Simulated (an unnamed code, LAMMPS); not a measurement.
# How settings change the result for Na+ TFSI- in fluoroethylene carbonate at 400 K (152 atoms)

One fixed geometry of Na+ TFSI- in fluoroethylene carbonate at 400 K (152 atoms) is solved on a ladder of settings. A setting counts as converged where the r.m.s. difference of forces stays under 1 % of the r.m.s. force.

Calculated with the unnamed code; Kohn-Sham DFT, PBE+D4, PAW (set soft_2), plane waves.

## Step 1: Set-up

The cell holds 152 atoms: 2 N, 4 S, 44 O, 40 C, 24 F, 36 H and 2 Na. Cell: a = 12.540 Å, b = 12.540 Å, c = 12.540 Å, α = 90.0°, β = 90.0°, γ = 90.0°. 12 fluoroethylene carbonate, 2 Na+, 2 TFSI- placed at random, at 1.58 g/cm³; overlaps pushed apart, then 10 ps at 550 K with Joung-Cheatham ions (J. Phys. Chem. B 112, 9020 (2008)); MMFF94 bonds, angles, torsions, charges and radii (Halgren, J. Comput. Chem. 17, 490 (1996)) in harmonic and 12-6 forms; charges of ions scaled by 0.8. Snapshot after 30 ps at 400 K and fixed volume.

Limits known from the start: The network of contacts between molecules at the start is that of the classical potential that made the cell, and needn't be the one that DFT or experiment would give. The density was typed from a rule of thumb and may lie off the real one at this temperature. Only the Γ point is sampled, in a cell whose shortest periodic width is 13 Å.

## Step 2: How the cell was made

A classical potential supplies the starting structure, since it reaches far longer times than DFT.

This step: classical MD, Joung-Cheatham ions (J. Phys. Chem. B 112, 9020 (2008)); MMFF94 bonds, angles, torsions, charges and radii (Halgren, J. Comput. Chem. 17, 490 (1996)) in harmonic and 12-6 forms; charges of ions scaled by 0.8 (LAMMPS 22 Jul 2025 - Update 4).

Contents of in.lmp:

```
# Na+ TFSI- in fluoroethylene carbonate
units real
atom_style full
boundary p p p
bond_style harmonic
angle_style harmonic
dihedral_style opls
improper_style harmonic
special_bonds lj 0 0 0.5 coul 0 0 0.75
read_data data.lmp
neigh_modify delay 0 every 1 check yes one 4000
comm_modify cutoff 12.0
timestep 0.5
thermo_style custom step time temp pe press density
thermo_modify norm yes
# push overlapping molecules apart
pair_style soft 2.6
pair_coeff * * 0.0
variable a equal ramp(1,60)
fix ad all adapt 1 pair soft a * * v_a
velocity all create 550 637701 mom yes dist gaussian
fix lim all nve/limit 0.03
fix lan all langevin 550 550 50 637702 zero yes
thermo 1000
run 3000 post no
unfix ad
pair_style lj/cut/coul/long 9.0
pair_modify mix arithmetic tail yes
pair_coeff 1 1 0.0721 3.5530   # N
pair_coeff 2 2 0.2681 3.4180   # S
pair_coeff 3 3 0.0763 3.0960   # O
pair_coeff 4 4 0.0678 3.3680   # C
pair_coeff 5 5 0.0801 2.5590   # F
pair_coeff 6 6 0.0763 3.0430   # O
# [... 22 lines left out ...]
compute msd all msd com yes
thermo 7500
fix md all nvt temp 400 400 100
run 30000 post no
print "== T400: mean square displacement over the hold $(c_msd[4]:%.2f) A^2"
unfix md
uncompute msd
write_dump all custom T400.dump id type xs ys zs modify sort id
```

Command:

```sh
$ lmp -in in.lmp -log none -nocite
```

Numbers of over 12 decimals in the logs are rounded to 6 here.

Output:

```text
LAMMPS (22 Jul 2025 - Update 4)
Reading data file ...
  orthogonal box = (0 0 0) to (12.54047 12.54047 12.54047)
  152 atoms
  orthogonal box = (0 0 0) to (12.54047 12.54047 12.54047)
  148 bonds
  254 angles
  276 dihedrals
  12 impropers
   Step          Time           Temp          PotEng         Press         Density
         0   0              550            0.87930682     1287.47        1.582
      1000   500            521.83097      2.1328576      21318.372      1.582
      2000   1000           582.74536      2.0905863      18032.913      1.582
      3000   1500           502.59013      1.8722204      11941.747      1.582
3000 steps with 152 atoms
PPPM initialization ...
  G vector (1/distance) = 0.30288965
  grid = 8 8 8
  estimated relative force accuracy = 3.4000377e-05
   Step          Time           Temp          PotEng         Press         Density
      3000   1500           502.59013     -0.52634012     3270.0769      1.582
      3100   1550           502.59013     -2.9259305      3936.4581      1.582
      3200   1600           502.59013     -3.1533057      3445.7546      1.582
      3300   1650           502.59013     -3.1902516      3347.8008      1.582
300 steps with 152 atoms
Minimization stats:
  Stopping criterion = max iterations
  Energy initial, next-to-last, final =
    -0.526340124859563  -3.19012656061271  -3.19025164696869
  Force two-norm initial, final = 617.52622 7.041978
  Iterations, force evaluations = 300 595
   Step          Time           Temp          PotEng         Press         Density
         0   0              550           -3.1902516      3842.4205      1.582
      1000   500            576.24881     -1.676839      -4553.8964      1.582
      2000   1000           526.17487     -1.6394408      1459.7005      1.582
2000 steps with 152 atoms
   Step          Time           Temp          PotEng         Press         Density
      2000   1000           526.17487     -1.6394408      1459.7005      1.582
[... 5 lines left out ...]
10000 steps with 152 atoms
   Step          Time           Temp          PotEng         Press         Density
[... 4 lines left out ...]
5000 steps with 152 atoms
   Step          Time           Temp          PotEng         Press         Density
[... 2 lines left out ...]
     30000   29000          406.83682     -2.1316939      13387.212      1.582
     37500   36500          385.9991      -2.2106507     -5920.2312      1.582
     45000   44000          378.51203     -2.1905476      83.162576      1.582
     47000   46000          456.58008     -2.2025819      11272.421      1.582
30000 steps with 152 atoms
== T400: mean square displacement over the hold 9.43 A^2
```

The input also reads data.lmp (atoms, bonds and types; not printed here).

## Step 3: Plane-wave single point

The first run fixes the reference, at a cutoff of 420 eV.

Contents of input.yaml:

```yaml
crystal:
  lattice:
    - [12.54047, 0.0, 0.0]
    - [0.0, 12.54047, 0.0]
    - [0.0, 0.0, 12.54047]
  atoms:
    - { symbol: "N", position: [0.45559, 0.69643, 0.31163] }
    - { symbol: S, position: [0.55977, 0.69487, 0.23444] }
    - { symbol: O, position: [0.56407, 0.7979, 0.18113] }
    - { symbol: O, position: [0.65934, 0.65656, 0.27838] }
    - { symbol: C, position: [0.52411, 0.60508, 0.1296] }
    - { symbol: F, position: [0.57776, 0.51367, 0.14244] }
    - { symbol: F, position: [0.41686, 0.58617, 0.12252] }
    - { symbol: F, position: [0.55288, 0.64413, 0.03242] }
    - { symbol: S, position: [0.45075, 0.58783, 0.38106] }
    - { symbol: O, position: [0.34044, 0.55409, 0.39352] }
    - { symbol: O, position: [0.52651, 0.50762, 0.35234] }
    - { symbol: C, position: [0.48809, 0.64804, 0.50991] }
    - { symbol: F, position: [0.58759, 0.6248, 0.54542] }
    - { symbol: F, position: [0.4694, 0.75592, 0.50327] }
    - { symbol: F, position: [0.41783, 0.60941, 0.58321] }
    - { symbol: "N", position: [0.86043, 0.1838, 0.88988] }
    - { symbol: S, position: [0.97475, 0.22595, 0.85425] }
    - { symbol: O, position: [0.0122, 0.3143, 0.91468] }
    - { symbol: O, position: [0.0568, 0.14835, 0.8305] }
    - { symbol: C, position: [0.93489, 0.29012, 0.73695] }
    - { symbol: F, position: [0.96615, 0.38893, 0.72405] }
    - { symbol: F, position: [0.97338, 0.24888, 0.64098] }
    - { symbol: F, position: [0.82707, 0.29249, 0.72794] }
    - { symbol: S, position: [0.84052, 0.07116, 0.84473] }
    - { symbol: O, position: [0.73191, 0.03438, 0.83742] }
    - { symbol: O, position: [0.90081, 0.0508, 0.75109] }
    - { symbol: C, position: [0.90374, 0.98794, 0.94154] }
    - { symbol: F, position: [0.85039, 0.8924, 0.96627] }
    - { symbol: F, position: [0.99272, 0.93036, 0.90261] }
    - { symbol: F, position: [0.93346, 0.04016, 0.03497] }
    - { symbol: F, position: [0.3588, 0.3596, 0.55874] }
    - { symbol: C, position: [0.29725, 0.32262, 0.47332] }
    [... 114 atom lines left out ...]
    - { symbol: O, position: [0.66353, 0.209, 0.23181] }
    - { symbol: H, position: [0.60371, 0.36228, 0.246] }
    - { symbol: H, position: [0.74007, 0.3393, 0.10003] }
    - { symbol: H, position: [0.60528, 0.35312, 0.02906] }
    - { symbol: Na, position: [0.76348, 0.88465, 0.20295] }
    - { symbol: Na, position: [0.112, 0.01652, 0.71447] }
kpoints:
  mp_grid: { grid: [1, 1, 1] }
hamiltonian:
  xc: pbe
  dispersion: d4
scf:
  occupations: { method: fixed }
output:
  forces: true
  stress: true
  populations: intrinsic
  dos:
    method: { smearing: { sigma: 0.1 } }
    de: 0.1
    projected: { site_lists: { C: [C], F: [F], H: [H], "N": ["N"], Na: [Na] } }
  eigenvalues: true
  write_density: true
  write_potential: true
  volumetric_format: npy
  elf: true
```

Command:

```sh
$ dft run input.yaml --threads 8 --pin off --max-ram 15872MiB --backend cpu --events-out ev --progress --plain --runs-dir out
```

Output:

```text
Engine: dft, x86_64-unknown-linux-gnu
Pseudopotentials: kind: paw
Pseudopotential: N, paw, valence charge 5, recommended cutoff 420 eV (normal), N.paw
Pseudopotential: S, paw, valence charge 6, recommended cutoff 420 eV (normal), S.paw
Pseudopotential: O, paw, valence charge 6, recommended cutoff 420 eV (normal), O.paw
Pseudopotential: C, paw, valence charge 4, recommended cutoff 420 eV (normal), C.paw
Pseudopotential: F, paw, valence charge 7, recommended cutoff 420 eV (normal), F.paw
Pseudopotential: H, paw, valence charge 1, recommended cutoff 420 eV (normal), H.paw
Pseudopotential: Na, paw, valence charge 9, recommended cutoff 420 eV (normal), Na.paw
[... 5 lines on functional and potentials left out ...]
Crystal: 152 atoms, lattice volume = 1972.157 Å³
Basis set: ecut = 420 eV, 38497 PW (Γ), exchange–correlation on 180×180×180 points (8 copies of the dense FFT grid, shifted against one another)
Bands: 492, of which v1, the nominal top of the filled ones, is band 340 counted from 1 (339 counted from 0)
Symmetry: 1 space group operations
Space group: P1 (ITA 1), of the structure as read, at distance tolerance 1.3e-4 Å
k-points: 1
[... 15 lines on functional and potentials left out ...]
Initial density: superposition of atomic densities (neutral atoms: chi_scale 0, normalization atom), corrected by the library's trained network
Initial wavefunctions: pseudopotential atomic-orbital guess
Functional: x = pbe(κ = 0.804, μ = 0.219515), c = pbe(β = 0.066725)
SCF iter   1: F=—  HF=-62286.214353 eV  |F-HF|=—  |Δ(HF+E_count)|=         —  Δρ=6.38e-3  dr2=7.27e-1  ethr=1.77e-3  ⟨swp⟩=4.0  Hψ=1851  notcnv=0  defer=149
preconditioner: auto → Resta (q_TF=auto, 2.285 Å⁻¹)  ε∞=2.5  [insulator: Δε(μ)=4.967 eV  Ē_g=17.818 eV  n_scr=388 (ndim 8)  ℏωp=21.7 eV  f_vac=0.327  ε∞_Penn≈2.5]
SCF iter   2: F=—  HF=-62286.044920 eV  |F-HF|=—  |Δ(HF+E_count)|=   1.69e-1  Δρ=3.44e-3  dr2=1.48e-1  ethr=1.07e-4  ⟨swp⟩=2.0  Hψ=843  notcnv=0  defer=150
SCF iter   3: F=—  HF=-62286.039998 eV  |F-HF|=—  |Δ(HF+E_count)|=   4.92e-3  Δρ=1.44e-3  dr2=4.58e-2  ethr=2.18e-5  ⟨swp⟩=2.0  Hψ=633  notcnv=0  defer=150
SCF iter   4: F=—  HF=-62286.034330 eV  |F-HF|=—  |Δ(HF+E_count)|=   5.67e-3  Δρ=5.03e-4  dr2=6.02e-3  ethr=6.74e-6  ⟨swp⟩=3.0  Hψ=635  notcnv=0  defer=150
SCF iter   5: F=—  HF=-62286.033140 eV  |F-HF|=—  |Δ(HF+E_count)|=   1.19e-3  Δρ=2.51e-4  dr2=1.34e-3  ethr=8.85e-7  ⟨swp⟩=2.0  Hψ=658  notcnv=0  defer=150
SCF iter   6: F=—  HF=-62286.032864 eV  |F-HF|=—  |Δ(HF+E_count)|=   2.76e-4  Δρ=9.70e-5  dr2=2.11e-4  ethr=1.97e-7  ⟨swp⟩=2.0  Hψ=670  notcnv=0  defer=150
SCF iter   7: F=—  HF=-62286.032819 eV  |F-HF|=—  |Δ(HF+E_count)|=   4.49e-5  Δρ=3.83e-5  dr2=2.69e-5  ethr=3.10e-8  ⟨swp⟩=2.0  Hψ=656  notcnv=0  defer=150
SCF iter   8: F=—  HF=-62286.037420 eV  |F-HF|=—  |Δ(HF+E_count)|=   4.60e-3  Δρ=1.91e-5  dr2=6.75e-6  ethr=3.95e-9  ⟨swp⟩=2.0  Hψ=809  notcnv=0  defer=149
SCF iter   9: F=—  HF=-62286.037419 eV  |F-HF|=—  |Δ(HF+E_count)|=   8.14e-7  Δρ=5.34e-6  dr2=6.18e-7  ethr=9.93e-10  ⟨swp⟩=2.0  Hψ=644  notcnv=0  defer=149
SCF iter  10: F=—  HF=-62286.037419 eV  |F-HF|=—  |Δ(HF+E_count)|=   3.68e-8  Δρ=3.63e-6  dr2=2.33e-7  ethr=9.08e-11  ⟨swp⟩=2.0  Hψ=679  notcnv=0  defer=149
SCF iter  11: F=-62286.037419 eV  HF=-62286.037419 eV  |F-HF|=2.79e-9  |Δ(HF+E_count)|=   4.31e-8  Δρ=8.50e-7  dr2=1.62e-8  ethr=1.47e-11  ⟨swp⟩=22.0  Hψ=4504  notcnv=0
SCF 1 converged in 11 iterations: F = -62286.037419 eV  dr2 = 1.62e-8
  greatest PAW one-centre occupation: 0.999 electrons in one spin orbital (limit 2), on the Na atom at site 151 (counted from 0), in its partial waves of l = 0
WARN: The input density's exchange-correlation potential varies sharply where the density is thin. Do not read a vacuum level from v_tot or v_xc, or from such a field of the output density. On a cell that repeats whose density bears no net charge and no dipole along the vacuum's axis use v_es (v_loc + v_h of the components); [...]
SCF converged after 11 iterations
Free energy (F): -62286.037419 eV
Harris-Foulkes:  -62286.037419 eV  (|F-HF|=2.79e-9)
Internal energy: -62286.037419 eV  (E = F + TS)
E sigma→0 (E₀):  -62286.037419 eV
Fermi energy:    -0.424534 eV
--- Per-component energies (eV) ---
  E_band       = -6612.793919
  E_kinetic    = 17794.617647
  E_local      = -72061.089119  (includes V_loc(G=0)·N_el)
  E_nonlocal   = 5453.178619
  E_hartree    = 27876.003234
  E_xc         = -7955.961429
  E_vxc        = -9947.833418  (∫ρ·V_xc dr)
  E_paw        = -18952.267340  (= ΣΔE_a)
  E_vpaw       = -3603.782499  (= ΣTr[D̂ρ^β])
  E_aug_tail   = 0.108927  (compensation charges beyond the density's cutoff)
  E_ewald      = -14431.475588
  E_disp       = -9.152371  (pairwise vdW)
  E_smearing   = -0.000000  (= −TS)
  E_closure    = -0.000000  (closes the sum)
  Σ components = -62286.037419   (vs F -62286.037419, Δ=0.00e0)
--- Forces (eV/Å), atoms counted from 1 ---
  atom   1  N      0.79488887    -1.04476679    -0.71614645
  atom   2  S      0.11686669     2.78367180     1.03524264
  atom   3  O     -0.06481980    -0.04463000    -0.04704366
  atom   4  O     -0.12374860    -0.26044814    -0.05959838
  atom   5  C     -0.51527608    -0.88635417    -2.23787688
  atom   6  F     -0.32323085    -0.38776378    -0.19184288
  atom   7  F      0.62552681    -0.18510083     0.28009037
  atom   8  F      0.02849970     0.02202291     0.32152641
  atom   9  S     -1.10443666     1.06899528    -0.67779706
  atom  10  O     -0.20448571     0.19234313     0.13817220
  atom  11  O      0.68972349    -1.25595919     0.25464498
  atom  12  C     -0.51849250     0.49187647     1.21164360
  atom  13  F     -0.82187003     0.54997018    -0.62083972
  atom  14  F      0.72757300    -1.29173105     0.62348473
[...]
atom 151  Na    -0.09915988    -0.27040301    -0.20403223
  atom 152  Na    -0.51779009     0.07166136    -0.16804156
  max |Σ_I F_I| component: 1.35e-4 eV/Å
--- Stress (GPa, compression-positive) ---
        2.415027      -0.521931      -0.172584
       -0.521931       4.422507      -0.350346
       -0.172584      -0.350346       4.710027
  P = ⅓ Tr σ = 3.8492 GPa (38.492 kbar)
--- Band table (eV) ---
  k-point 0: bands = ["-49.5593", "-49.1954", "-27.3173", "-27.0842", [... 476 levels ...], "10.8168", "10.8877", "10.9044", "10.9281", "10.9398", "11.0034", "11.0248", "11.0463", "11.0851", "11.1645", "11.1797", "11.2331"]
--- intrinsic populations: 152 sites ---
  site symbol       q [e]
     0      N      6.0668
     1      S      3.8755
     2      O      6.9060
[...]
151     Na      8.2270
  spilling = 0.000000 (of n_electrons = 680.000000)
```

Run time: 12 s. Hardware: 8 threads of AMD EPYC 9R45, shared host; peak memory 3.1 GiB.

In the SCF lines HF is the Harris–Foulkes energy and dr2 the Hartree energy of the density residual, in eV; the loop may stop once dr2 is under the threshold and the program's other checks hold. Hψ counts applications of the Hamiltonian.

The program notes that the exchange-correlation potential is rough where the density is thin.

Numbers from this run:

- free energy: -62286.0374 eV
- free energy per atom: -409.7766 eV/atom
- SCF cycles: 11
- pressure: 3.849 GPa
- r.m.s. force component: 1.201 eV/Å
- longest force: 5.916 eV/Å
- Fermi energy: -0.4245 eV
- gap (highest filled to lowest empty level): 4.903 eV

The r.m.s. force component of 1.2 eV/Å and the pressure of 3.8 GPa set the scale for the differences below.

## Step 4: Support functions medium

The cell is solved in localised support functions. Besides, the program derives a nominal cutoff of 631 eV for this run, against the reference's 420.

This step: Kohn-Sham DFT, PBE+D4, PAW (set soft_2), localised support functions (medium) (unnamed code).

input.yaml, the sections that differ from step 3:

```yaml
scf:
  occupations: { method: fixed }
  eigensolver: { kind: { support_functions: { accuracy: medium } } }
  max_iter: 150
output:
  forces: true
  stress: true
  populations: true
  dos:
    method: { smearing: { sigma: 0.08 } }
    de: 0.1
    projected: { site_lists: { C: [C], F: [F], H: [H], "N": ["N"], Na: [Na] } }
  eigenvalues: true
# crystal, kpoints, hamiltonian: as in step 3
```

Output:

```text
Warning: scf.eigensolver.kind.support_functions: disabling space-group detection — the functions' gradient is summed over unrotated k-points, so no spatial operation reduces the k-mesh or symmetrises the density; time reversal is kept, so that k and −k are solved as one point where they differ and the mesh holds both, and exact exchange and, on two spinor components, a DFT+U term hold to it where the run has them: [...]
Warning: basis.ecutwfc = 631 eV, auto-derived: no grid that the accuracy of the support functions lays serves the files at the lower one that their records recommend; a deck with other species or settings can derive another value
settings of this run that can trade accuracy for cost: scf.eigensolver.kind.support_functions [...]
[...]
Crystal: 152 atoms, lattice volume = 1972.157 Å³
Basis set: ecut = 631 eV, 71015 PW (Γ), exchange–correlation on 216×216×216 points (8 copies of the dense FFT grid, shifted against one another)
Bands: 408, of which v1, the nominal top of the filled ones, is band 340 counted from 1 (339 counted from 0)
Symmetry: 1 space group operations
k-points: 1
[...]
SCF iter   1: F=—  HF=-62346.594222 eV  |F-HF|=—  |Δ(HF+E_count)|=         —  Δρ=1.39e-1  dr2=5.38e2  ethr=1.00e-1
[...]
SCF iter  16: F=—  HF=-62286.911279 eV  |F-HF|=—  |Δ(HF+E_count)|=   1.68e-3  Δρ=1.25e-5  dr2=5.63e-6  ethr=2.37e-9  κ⁻¹=2.1e-4(r=7)
SCF iter  17: F=-62286.912710 eV  HF=-62286.912711 eV  |F-HF|=6.72e-7  |Δ(HF+E_count)|=   1.43e-3  Δρ=5.54e-6  dr2=1.55e-6  ethr=8.28e-10
SCF 1 converged in 17 iterations: F = -62286.937855 eV  dr2 = 1.55e-6
[...]
output.dos: on the support functions the solved levels are converged up to 7.379 eV from the Fermi level, so that the curves end at 6.864 eV, below the run's highest bands: a larger scf.n_extra_bands or scf.max_iter (beside forces or a stress its default or more) can extend them
SCF converged after 17 iterations
Stability not checked: this state was not tested for a lower state beside it, because the mixer in use, unlike msr1, does not test its closes by its own steps (another_mixer; see scf.mixing.algorithm and scf.lower_state_search)
Free energy (F): -62286.937855 eV
[...]
Internal energy: -62286.937855 eV  (E = F + TS)
E sigma→0 (E₀):  -62286.937855 eV
Fermi energy:    -0.424663 eV
[...]
Σ components = -62286.937855   (vs F -62286.937855, Δ=0.00e0)
--- Forces (eV/Å), atoms counted from 1 ---
  atom   1  N      0.79702056    -1.04750269    -0.71477810
  atom   2  S      0.11849395     2.78344579     1.03492009
  atom   3  O     -0.06523877    -0.04672061    -0.04708619
  atom   4  O     -0.12853593    -0.26047880    -0.06072046
[...]
atom 152  Na    -0.51735261     0.07169457    -0.16782090
  max |Σ_I F_I| component: 2.77e-3 eV/Å
--- Stress (GPa, compression-positive) ---
        2.388134      -0.520637      -0.172464
       -0.520638       4.392832      -0.349188
       -0.172460      -0.349187       4.685357
  P = ⅓ Tr σ = 3.8221 GPa (38.221 kbar)
--- Band table (eV) ---
[...]
--- Löwdin populations: 152 sites ---
  site symbol       q [e]
     0      N      5.8692
     1      S      3.8155
     2      O      6.7408
[...]
151     Na      8.2253
  spilling = 0.013300 (of n_electrons = 680.000000)
[...]
```

The job ended after 65 s (8 threads; peak memory 4.8 GiB).

The program notes that the band table was not solved further than the SCF left it and it switched symmetry off.

Keys that differ from the reference: support_functions.accuracy = "medium" and scf.max_iter = 150.

Forces differ from the reference by 5.9 meV/Å r.m.s., 0.49 % of their size, within a tolerance of 1 %; the energy by -5.9 meV/atom and the pressure by -0.027 GPa. It took 65 s and 17 cycles; the reference's time can't be set against it, since the two runs asked for unlike analyses.

(Continued in part 2 of 3.)

[Logs are printed without paths, hosts, clocks, repeated set-up lines and the standing remarks that a program may print on its own settings, such as how far it seeks lower states.]

[Hosts, paths, dates, database ids (printed as entryN), source tags and the programs' standing remarks are cut or masked in the printed files.]

[The MMFF94 radii named for the starting cell were scaled by 0.96; in molecules described by MMFF94, hydrogen bound to N, O or S took a small fixed 12-6 site in their place.]
